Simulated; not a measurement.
# Charge state 0 of Be_Al in AlN (P6_3mc), part 2 of 2

Wanted: the geometry of Be_Al at charge 0 in AlN (P6_3mc), and the states that it brings. We take a cell of 96 host atoms with 1 Al taken out and 1 Be put in.

Plane-wave PAW DFT, LDA; relaxation and single points of a defect supercell.

So far: The starting structure; Relaxation, LDA.

### Step 3. Single point on the relaxed structure

Level of this step: plane-wave PAW DFT, LDA; single point of a neutral defect supercell on the structure relaxed with LDA.

This run also reports how far each state near the gap is spread, and the spin density at the nuclei.

File q0_M1.point/input.yaml:

```yaml
crystal:
  checkpoint: "../q0_M1.relax_smeared.run"
  host: checkpoint
basis:
  ecutwfc: 420
  xc_grid: 2
hamiltonian:
  xc: lda
kpoints:
  mp_grid: { grid: [1, 1, 1] }
magnetization:
  spin_polarized: true
  initial_magnetization: 1
  spin_locking: { lock_magnetization: hard }
scf:
  occupations: { method: fermi_dirac, width: 0.01 }
  max_iter: 60
output:
  forces: true
  eigenvalues: true
  charged_corrections:
    epsilon: [4.45, 4.45, 4.68]
    static_epsilon: [7.99, 7.99, 9.48]
    defect_position: [0.666667, 0.666667, 0.500008]
  eigenstates: { localisation: true }
  populations: true
  efg: {}
  band_densities: [{ bands: [v1, v1] }, { bands: [c1, c1] }]
  write_density: true
  write_potential: true
  volumetric_format: npy
  elf: true
checkpoint:
  write: "../q0_M1.point.run"
  compress: false
  write_wavefunctions: false
  write_every: 100000
```

Command:

```sh
$ dft run input.yaml --threads 4 --pin off --max-ram 9420MiB --backend cpu --events-out ev --progress --plain --runs-dir out
```

Numbers of over 12 decimals in the logs are rounded to 6 here.

Log:

```text
[...]
Warning: the atoms were moved onto the symmetric positions of the space group found under crystal.symmetry.tolerance 1.0e-5 (fractional; [...]
crystal.checkpoint: the structure is that of <dir>, a `relax` run, at its step 6: its result, under lda at a charge of 0 e; 96 atoms read, 0 with a starting moment; no density is read with it (checkpoint.read); crystal.structure_sha256 for this input is
[...]
Crystal: 96 atoms, lattice volume = 980.244 Å³
Basis set: ecut = 420 eV, 19239 PW (Γ), exchange–correlation on 144×144×144 points (8 copies of the dense FFT grid, shifted against one another)
Bands: 288, of which v1, the nominal top of the filled ones, is band 192 counted from 1 (191 counted from 0)
Symmetry: 6 space group operations
[...]
k-points: 1
[...]
Starting moments: Σ|m| = 1 μB on 96 of 96 sites
[...]
SCF iter   1: F=—  HF=-42355.831091 eV  |F-HF|=—  |Δ(HF+E_count)|=         —  Δρ=6.85e-2 (↑6.85e-2 ↓6.77e-2)  dr2=2.19e2  dr2_m=1.05e-1  M=1.000 μB ∫|m|=1.012 μB  β_m=0.30  ethr=3.10e-3  ⟨swp⟩=6.0  Hψ=2568  notcnv=0  defer=28
[...]
SCF iter  12: F=-42284.764158 eV  HF=-42284.764158 eV  |F-HF|=1.02e-8  |Δ(HF+E_count)|=   1.53e-8  Δρ=6.87e-7 (↑6.05e-7 ↓6.87e-7)  dr2=1.33e-8  dr2_m=2.92e-10  M=1.000 μB ∫|m|=1.102 μB  ethr=2.61e-11  ⟨swp⟩=28.0  Hψ=5231  notcnv=0
SCF 1 converged in 12 iterations: F = -42284.764158 eV  dr2 = 1.33e-8
[...]
SCF converged after 12 iterations
[...]
Magnetization: 1.0000 μB (192.0000 up, 191.0000 down)
Absolute magnetization: 1.1061 μB (∫|ρ↑−ρ↓|, with the PAW one-centre terms)
[...]
Per-site moments (μB) at R_I (Å): [(0.000116512, 0.774603), (0.000116512, 0.774603), (0.000175283, 0.774227), [... 93 left out ...]
Free energy (F): -42284.764158 eV
[...]
Internal energy: -42284.764157 eV  (E = F + TS)
E sigma→0 (E₀):  -42284.764157 eV
Entropy (-TS):   -0.000001 eV (-0.000 meV/atom)
Fermi energy:    7.111260 (↑ 9.253622, ↓ 7.025999) eV
[...]
--- Forces (eV/Å), atoms counted from 1 ---
  atom   1  Al     0.00025491    -0.00128518     0.00014195
  atom   2  Al    -0.00025491    -0.00128518     0.00014195
  [... 71 atoms left out ...]
  atom  74  Al     0.00145850    -0.00084207    -0.00183025
  atom  75  Al    -0.00000000     0.00168414    -0.00183025
  [... 1 atom left out ...]
  atom  77  Be    -0.00000000    -0.00000000    -0.00150063
  [... 4 atoms left out ...]
  atom  82  N     -0.00171573    -0.00099058    -0.00350401
  atom  83  N      0.00171573    -0.00099058    -0.00350401
  atom  84  N     -0.00000000     0.00198115    -0.00350401
  atom  85  Al     0.00728161     0.00420404    -0.00196141
  atom  86  Al    -0.00728161     0.00420404    -0.00196141
  atom  87  Al    -0.00000000    -0.00840808    -0.00196141
  [... 4 atoms left out ...]
  atom  92  N      0.00000000     0.00000000     0.00939258
  [... 4 atoms left out ...]
  max |Σ_I F_I| component: 5.40e-6 eV/Å
--- PAW observables at the nuclei: V_zz in 10²¹ V/m², potentials from the cell's mean, atoms counted from 1 ---
  [... 146 lines on atoms farther from the defect left out ...]
  atom  74  Al V_zz =    -0.335009   η = 0.3031   by run symmetry: allowed
            electrostatic potential = -1231.904285 V   contact ρ = 9981.648609 e/Å³   contact ρ_s (e/Å³): all electrons -0.020074, valence -0.016266
  atom  75  Al V_zz =    -0.335009   η = 0.3031   by run symmetry: allowed
[...]
atom  77  Be V_zz =    +0.330920   η = 0.0000   by run symmetry: allowed
[...]
atom  82  N  V_zz =    +1.319758   η = 0.2068   by run symmetry: allowed
[...]
atom  83  N  V_zz =    +1.319758   η = 0.2068   by run symmetry: allowed
[...]
atom  84  N  V_zz =    +1.319758   η = 0.2068   by run symmetry: allowed
[...]
atom  85  Al V_zz =    +1.507968   η = 0.4943   by run symmetry: allowed
[...]
atom  86  Al V_zz =    +1.507968   η = 0.4943   by run symmetry: allowed
[...]
atom  87  Al V_zz =    +1.507968   η = 0.4943   by run symmetry: allowed
[...]
atom  92  N  V_zz =    +2.885498   η = 0.0000   by run symmetry: allowed
[...]
--- Band table (eV) ---
[...]
--- Löwdin populations: 96 sites ---
  site symbol       q [e]    m [muB]
     0     Al      1.9239    -0.0013
     1     Al      1.9239    -0.0013
  [... 71 atoms left out ...]
    73     Al      1.9426    -0.0017
    74     Al      1.9426    -0.0017
  [... 1 atom left out ...]
    76     Be      0.4290    -0.0020
  [... 4 atoms left out ...]
    81      N      6.1097     0.0628
    82      N      6.1097     0.0628
    83      N      6.1097     0.0628
    84     Al      1.9361    -0.0055
    85     Al      1.9361    -0.0055
    86     Al      1.9361    -0.0055
  [... 4 atoms left out ...]
    91      N      6.0547     0.1660
  [... 4 atoms left out ...]
  spilling = 0.008514 (of n_electrons = 383.000000)
--- Band densities, each state counted as filled ---
  window                                       electrons  max residual (eV)  cut levels
  bands: [v1, v1]                    1.000000 + 1.000000             7.2e-5           0
  bands: [c1, c1]                    1.000000 + 1.000000             1.0e-4           0
```

It took 59 s on 4 threads of Arm Neoverse N1, shared host; peak memory 1.7 GiB; 3.7 min of CPU time.

Reading the cycles: dr2 is the Hartree energy of the density residual (eV), the measure of convergence; HF is the Harris–Foulkes estimate of the energy, which meets the free energy F at convergence.

From eigenstates.tsv, first k-point; energies on the run's zero. The participation number counts the atoms that a state is spread over, of 96; bands count from 0.

| spin | band | energy (eV) | occupation | participation | largest share on | share |
| --- | --- | --- | --- | --- | --- | --- |
| down | 185 | 6.496 | 1.00 | 28.7 | N83 | 0.10 |
| down | 186 | 6.539 | 1.00 | 36.5 | N82 | 0.07 |
| down | 187 | 6.539 | 1.00 | 36.5 | N83 | 0.07 |
| down | 188 | 6.692 | 1.00 | 21.4 | N92 | 0.18 |
| down | 189 | 6.888 | 1.00 | 32.6 | N83 | 0.09 |
| down | 190 | 6.888 | 1.00 | 32.6 | N84 | 0.09 |
| down | 191 | 7.157 | 0.00 | 29.2 | N92 | 0.13 |
| down | 192 | 11.455 | 0.00 | 93.9 | N7 | 0.01 |
| down | 193 | 11.984 | 0.00 | 88.6 | Al62 | 0.02 |
| down | 194 | 11.984 | 0.00 | 88.6 | Al15 | 0.02 |
| down | 195 | 12.271 | 0.00 | 76.2 | Al40 | 0.02 |
| up | 186 | 6.519 | 1.00 | 36.3 | N84 | 0.07 |
| up | 187 | 6.519 | 1.00 | 36.3 | N82 | 0.07 |
| up | 188 | 6.587 | 1.00 | 19.5 | N92 | 0.19 |
| up | 189 | 6.862 | 1.00 | 34.8 | N83 | 0.09 |
| up | 190 | 6.862 | 1.00 | 34.8 | N82 | 0.08 |
| up | 191 | 7.065 | 1.00 | 44.7 | N92 | 0.08 |
| up | 192 | 11.442 | 0.00 | 93.9 | N7 | 0.01 |
| up | 193 | 11.982 | 0.00 | 88.6 | Al15 | 0.02 |
| up | 194 | 11.982 | 0.00 | 88.6 | Al39 | 0.02 |
| up | 195 | 12.266 | 0.00 | 75.7 | Al40 | 0.02 |
| up | 196 | 12.293 | 0.00 | 73.9 | Al3 | 0.02 |

Under LDA at the zone centre alone, the highest filled state is spin up, spread over 45 of 96 atoms, and the lowest empty one, 0.09 eV above it, is spin down, spread over 29 of 96 atoms.

Valence electrons by atom (Löwdin), nearest atoms first, with the excess over far atoms of the same element, which can also hold differences between inequivalent host sites (the log counts sites from 0):

```
atom  distance from the centre (Å)  electrons  excess
Be77                          0.04      0.429       -
 N83                          1.79      6.110   0.100
 N84                          1.80      6.110   0.100
 N82                          1.80      6.110   0.100
 N92                          1.86      6.055   0.045
Al86                          3.00      1.936   0.014
Al74                          3.00      1.943   0.020
Al87                          3.00      1.936   0.014
```

The largest moments in the atoms' spheres: N92 0.11, N83 0.04, N82 0.04, N84 0.04, N96 0.03, N95 0.03 μB.

Contact couplings A = (2/3) μ0 ge μB gN μN ρs / (2S h), for each element's most abundant magnetic isotope:

```csv
atom,isotope,distance from the centre (Å),contact spin density (e/Å³),A (MHz)
Al85,27Al,3.00,-0.0522,-9.0
Al86,27Al,3.00,-0.0522,-9.0
Al87,27Al,3.00,-0.0522,-9.0
Al28,27Al,3.05,-0.0260,-4.5
Al30,27Al,3.05,-0.0260,-4.5
Al52,27Al,3.05,-0.0260,-4.5
Al54,27Al,3.05,-0.0260,-4.5
Al76,27Al,3.05,-0.0260,-4.5
Al78,27Al,3.05,-0.0260,-4.5
Al40,27Al,5.82,-0.0232,-4.0
```

Spin density in the ac plane at fractional y = 0.667, through the centre, with atoms of Al and N and Be within 0.45 Å of it.

Ten even steps from '0' (0.00 e/Å³) to '9' (0.18 e/Å³), each cell a mean:
```
100000000000002200000000000000
100000000000000200000000000000
100000000000001210000000000000
000000000000000000000000000000
000000000000000000000000000000
000000000000000000124100000000
000000000000000000059200000000
000000000000000000049200000000
000000000000000000169300000000
000000000000000000022100000000
000000000000000000000000000000
000000000000001210000000000000
100000000000001520000000000000
000000000000001300000000000000
000000000000002310000000000000
000000000000000000000000000000
000000000000000000000000000000
000000000000000000000000000000
000000000000000000012000000000
000000000000000000001000000000
000000000000000000011000000000
000000000000000000000000000000
000000000000000000000000000000
000000000000000000000000000000
```
Columns run along a (10.7 Å), rows up along c (9.9 Å). Atoms in or near the plane, at fractional coordinates: Al at (0.00, 0.25), Al at (0.17, 0.50), N at (0.17, 0.19), N at (0.00, 0.44), Al at (0.00, 0.75), Al at (0.17, 0.00), N at (0.17, 0.69), N at (0.00, 0.94), Al at (0.50, 0.25), Be at (0.67, 0.50), N at (0.67, 0.19), N at (0.51, 0.44), Al at (0.50, 0.75), Al at (0.67, 0.00) and more.

ELF of down spins in the ac plane at fractional y = 0.667, through the centre, with atoms of Al and N and Be within 0.45 Å of it. It is the smooth field of the valence electrons, not physical close to the nuclei.

Ten even steps from '_' (0.01) to '@' (0.88), each cell a mean:
```
==%%@@**______....____::##@@**==%%@@**______....____::##@@**
::##@@##..__......____::##%%++::##@@##..__......____::**%%++
%%@@##==..__....______..++%%%%%%@@%%==..__....______..++%%@@
@@##==........__________--**@@@@%%++::......__________--**%%
::::::--==++==--..______..::----::::----==--::..______....::
____**%%%%%%%%##==..__....________++%%######**==..__....____
__::%%@@**==%%%%++..__....______::%%@@**==%%%%++..__....____
__==%%@@++::##%%++..____....____==@@@@++::##%%++..____....__
__::**%%@@%%@@##--______......__::**%%%%##%%##--________....
....::**@@@@%%++..________........::++%%%%##==..__________..
++==--::::::::....______::--++++==--::----::..________::--==
%%%%%%--________..____::++%%%%%%%%%%++______....____::++%%%%
==%%@@**______....____::**%%##--##@@%%..____....____::##@@**
::##@@##..__......____::**%%**::##@@##::__......____::**%%++
%%@@%%==..__....______..==##%%%%@@%%==..__..________..++%%@@
@@%%==........__________::++%%%%%%++..________________--**%%
::::::--==++==--..______..........::--======::..______....::
____++%%%%%%%%##==..__....________++%%%%%%%%##==..__....____
__::%%@@**==%%%%++..__......____::%%@@##==%%%%++..__....____
__==%%@@++::##%%++..____....____==%%@@++::##%%++..____....__
__::**%%@@%%@@##--________....__::**%%%%%%@@##--________....
....::**@@@@%%++..______________..--**@@@@%%++::__________..
++==--::::::::....______::--======--::::::::....______::--==
%%%%%%--________..____::++##%%%%%%%%--________..____::++%%%%
```
Columns run along a (10.7 Å), rows up along c (9.9 Å). Atoms in or near the plane, at fractional coordinates: Al at (0.00, 0.25), Al at (0.17, 0.50), N at (0.17, 0.19), N at (0.00, 0.44), Al at (0.00, 0.75), Al at (0.17, 0.00), N at (0.17, 0.69), N at (0.00, 0.94), Al at (0.50, 0.25), Be at (0.67, 0.50), N at (0.67, 0.19), N at (0.51, 0.44), Al at (0.50, 0.75), Al at (0.67, 0.00) and more.

ELF in the ac plane at fractional y = 0.667, through the centre, with atoms of Al and N and Be within 0.45 Å of it. It is the smooth field of the valence electrons, not physical close to the nuclei.

Ten even steps from '0' (0.01) to '9' (0.88), each cell a mean:
```
489600011002796489600011002796
279710111002685279710111002685
897410110001589898410110001589
974111100000369984211100000369
222345431000123322344421000112
006888874101100005887874101100
028964885101100028964885101100
048952785100110049952785100110
026898973000011026888873000011
112699851000011112589741000001
543222211000235543233210000234
888300001002588888500011002588
489600011002687379810011002796
279710111002686279720111002685
898410110001479998410000001589
984111100000268984100000000368
222345431000111112344421000112
005888874101100005888874101100
028964885101110028974885101100
048952785100110048952785100110
026898973000011026898973000011
112699851000000013699852000001
543222211000234443222211000234
888300001002588888300001002588
```
Columns run along a (10.7 Å), rows up along c (9.9 Å). Atoms in or near the plane, at fractional coordinates: Al at (0.00, 0.25), Al at (0.17, 0.50), N at (0.17, 0.19), N at (0.00, 0.44), Al at (0.00, 0.75), Al at (0.17, 0.00), N at (0.17, 0.69), N at (0.00, 0.94), Al at (0.50, 0.25), Be at (0.67, 0.50), N at (0.67, 0.19), N at (0.51, 0.44), Al at (0.50, 0.75), Al at (0.67, 0.00) and more.

### Step 4. A twin run

The first relaxation is repeated from another random start, with a change in its input.

File q0_M1.try0/input.yaml:

```yaml
crystal:
  lattice:
    - [4.63311296, 2.67492902, 0.0]
    - [-4.63311296, 2.67492902, 0.0]
    - [0.0, 0.0, 4.94343938]
  atoms:
    - { symbol: Al, position: [0.0, 0.33333333, 0.50002017] }
    - { symbol: Al, position: [0.33333333, 0.0, 0.50002017] }
    - { symbol: Al, position: [0.66666667, 0.66666667, 0.50002017] }
    - { symbol: Al, position: [0.0, 0.66666667, 1.00001607] }
    - { symbol: Al, position: [0.33333333, 0.33333333, 1.00001607] }
    - { symbol: Al, position: [0.66666667, 0.0, 1.00001607] }
    - { symbol: "N", position: [0.0, 0.66666667, 0.38197223] }
    - { symbol: "N", position: [0.33333333, 0.33333333, 0.38197223] }
    - { symbol: "N", position: [0.66666667, 0.0, 0.38197223] }
    - { symbol: "N", position: [0.0, 0.33333333, 0.88197153] }
    - { symbol: "N", position: [0.33333333, 0.0, 0.88197153] }
    - { symbol: "N", position: [0.66666667, 0.66666667, 0.88197153] }
  supercell: [2, 2, 2]
  defects: [{ substitution: { at: 76, symbol: Be } }]
basis:
  ecutwfc: 420
  xc_grid: 2
hamiltonian:
  xc: lda
kpoints:
  mp_grid: { grid: [1, 1, 1] }
magnetization:
  spin_polarized: true
  initial_magnetization: 1
  spin_locking: { lock_magnetization: hard }
scf:
  occupations: { method: cold, width: 0.1 }
  max_iter: 60
output:
  forces: true
  charged_corrections:
    epsilon: [4.45, 4.45, 4.68]
    static_epsilon: [7.99, 7.99, 9.48]
    defect_position: [0.666667, 0.666667, 0.500008]
relax:
  f_tol: 0.01
  max_steps: 40
  random_displacement: { amplitude: 0.05, seed: 7384 }
```

Log:

```text
[...]
Crystal: 96 atoms, lattice volume = 980.244 Å³
Basis set: ecut = 420 eV, 19239 PW (Γ), exchange–correlation on 144×144×144 points (8 copies of the dense FFT grid, shifted against one another)
Bands: 288, of which v1, the nominal top of the filled ones, is band 192 counted from 1 (191 counted from 0)
Symmetry: 1 space group operations
k-points: 1
[...]
Starting moments: Σ|m| = 1 μB on 96 of 96 sites
[...]
SCF iter   1: F=—  HF=-42354.028204 eV  |F-HF|=—  |Δ(HF+E_count)|=         —  Δρ=6.89e-2 (↑6.89e-2 ↓6.82e-2)  dr2=2.22e2  dr2_m=7.28e-2  M=1.000 μB ∫|m|=1.029 μB  β_m=0.30  ethr=3.10e-3  ⟨swp⟩=5.0  Hψ=2322  notcnv=0  defer=98
[...]
spin=Collinear: Kerker preconditioning applied to the charge; magnetization (m = ρ↑ − ρ↓) channel mixes plain (no charge-response kernel on spin).
SCF iter   2: F=—  HF=-42305.487515 eV  |F-HF|=—  |Δ(HF+E_count)|=    4.85e1  S|Δr|=    0.00e0  Δρ=3.81e-2 (↑3.81e-2 ↓3.75e-2)  dr2=7.09e1  dr2_m=1.78e-2  M=1.000 μB ∫|m|=1.039 μB  β_m=0.48  ethr=3.10e-3  ⟨swp⟩=2.0  Hψ=1064  notcnv=0  defer=174
[...]
SCF iter  12: F=-42281.900547 eV  HF=-42281.900547 eV  |F-HF|=4.64e-8  |Δ(HF+E_count)|=   3.09e-7  S|Δr|=    0.00e0  Δρ=1.89e-6 (↑1.82e-6 ↓1.89e-6)  dr2=8.90e-8  dr2_m=3.10e-9  M=1.000 μB ∫|m|=1.117 μB  ethr=5.57e-10  ⟨swp⟩=3.0  Hψ=1257  notcnv=0
SCF 1 converged in 12 iterations: F = -42281.900547 eV  dr2 = 8.90e-8
[...]
[... 70 atoms left out ...]
  atom  73  Al     0.00096375     0.00040146     0.00239121
  atom  74  Al    -0.00096703     0.00039113     0.00193677
  atom  75  Al    -0.00022568    -0.00057861     0.00200835
  [... 1 atom left out ...]
  atom  77  Be    -0.00006762     0.00086300     0.00244312
  [... 4 atoms left out ...]
  atom  82  N     -0.00073015    -0.00022886    -0.00353077
  atom  83  N      0.00087038     0.00009976    -0.00361841
  atom  84  N      0.00055188    -0.00108678    -0.00260770
  atom  85  Al     0.00342424     0.00213641     0.00029629
  [... 1 atom left out ...]
  atom  87  Al     0.00003821    -0.00365755     0.00055574
  [... 4 atoms left out ...]
  atom  92  N     -0.00088600     0.00022742    -0.00167942
  [... 4 atoms left out ...]
  max |Σ_I F_I| component: 1.06e-5 eV/Å
--- Band table (eV) ---
[...]
--- Relaxed structure (7 steps of the walk, 7 accepted, 0 SCFs on fresh bases) ---
  F+E_penalty+E_count = -42284.74782434 eV   max|allowed force component| = 3.658e-3 eV/Å
  atoms:
    - { symbol: Al, position: [-0.000666, 0.166146, 0.250401] }
    - { symbol: Al, position: [0.165820, -0.000334, 0.250404] }
    [... 70 atoms left out ...]
    - { symbol: Al, position: [0.502298, 0.666766, 0.253700] }
    - { symbol: Al, position: [0.666436, 0.502627, 0.253702] }
    - { symbol: Al, position: [0.830573, 0.830901, 0.253699] }
    [... 1 atom left out ...]
    - { symbol: Be, position: [0.666428, 0.666757, 0.496210] }
    [... 4 atoms left out ...]
    - { symbol: N, position: [0.506522, 0.666765, 0.444808] }
    - { symbol: N, position: [0.666435, 0.506849, 0.444809] }
    - { symbol: N, position: [0.826363, 0.826693, 0.444801] }
    - { symbol: Al, position: [0.501129, 0.666763, 0.745185] }
    [... 1 atom left out ...]
    - { symbol: Al, position: [0.831739, 0.832067, 0.745184] }
    [... 4 atoms left out ...]
    - { symbol: N, position: [0.666435, 0.666760, 0.688190] }
    [... 4 atoms left out ...]
[key lines of the parts left out:]
SCF converged after 6 iterations
Magnetization: 1.0000 μB (192.0000 up, 191.0000 down)
Free energy (F): -42284.747824 eV
Fermi energy:    7.116122 (↑ 9.324450, ↓ 6.978748) eV
```

Elapsed: 3.7 min, on 4 threads; peak memory 1.7 GiB; 15 min of CPU time.

The run converged with other settings, drawn as a test and not checked for convergence; the results below rest on the first set.

What was changed: wide smearing.

Its energy stands 0.016 eV above that of the sound run, in free energy, which holds the smearing's entropy term.

From the caveats of place-levels on the LDA run of this state at the zone centre alone, each cut to its opening words:

- charge 0 (1 μB): its only k-point is the zone centre, where a defect's energies can be off by tenths of an eV or more

### Step 5. Summary of results

```
charge                                                                 : 0
total moment                                                           : 1.00 μB, locked in the input
energy gained in the first finished relaxation of this state as set up : 2.92 eV, from the randomly displaced start
largest displacement from the ideal sites                              : 0.08 Å
neighbours of Be77                                                     : N 1.78, N 1.78, N 1.79, N 1.90, Al 2.97, Al 2.97, Al 2.97, Al 3.03, Al 3.03, Al 3.03 Å
move of Be77 off its site                                              : 0.04 Å
highest filled state at the first k-point                              : spin up, spread over 45 of 96 atoms
lowest empty state at the first k-point                                : 0.09 eV above it, spin down, spread over 29 of 96 atoms
largest moment in an atom's sphere                                     : 0.11 μB on N92
```

In words: At charge 0 the cell relaxes by 2.92 eV from its start (a figure that depends in part on that start) in its first finished relaxation; after the last one (LDA) atoms stand up to 0.08 Å from the ideal sites; at the first k-point the highest filled state is spread over 45 of 96 atoms and the lowest empty one lies 0.09 eV above it. place-levels (LDA) holds charge 0 at 1 μB. The energy fell by 2.920 eV from the randomly displaced start; against the sites as typed, N84 ends farthest off, by 0.08 Å, once the mean shift is taken out. Under LDA the spin or a carrier reads as spread out; as far as it is, those hyperfine couplings shrink as the cell grows and aren't those of a centre alone. What this leaves open: sampling at the zone centre alone can move energies of charged and open-shell states by tenths of an eV or more in cells of this size; LDA makes the gap too small and tends to spread out bound carriers.

[Logs are printed without paths, hosts, clocks, repeated set-up lines and the standing remarks that a program may print on its own settings, such as how far it seeks lower states.]

[Hosts, paths, dates, database ids (printed as entryN), source tags and the programs' standing remarks are cut or masked in the printed files.]

[A defect's name tells the site on which it was built; relaxed atoms can leave that site.]

[For some hosts the program warned that the k-mesh of the response run may be too coarse for force constants and the static dielectric constant; such warnings are not shown here.]
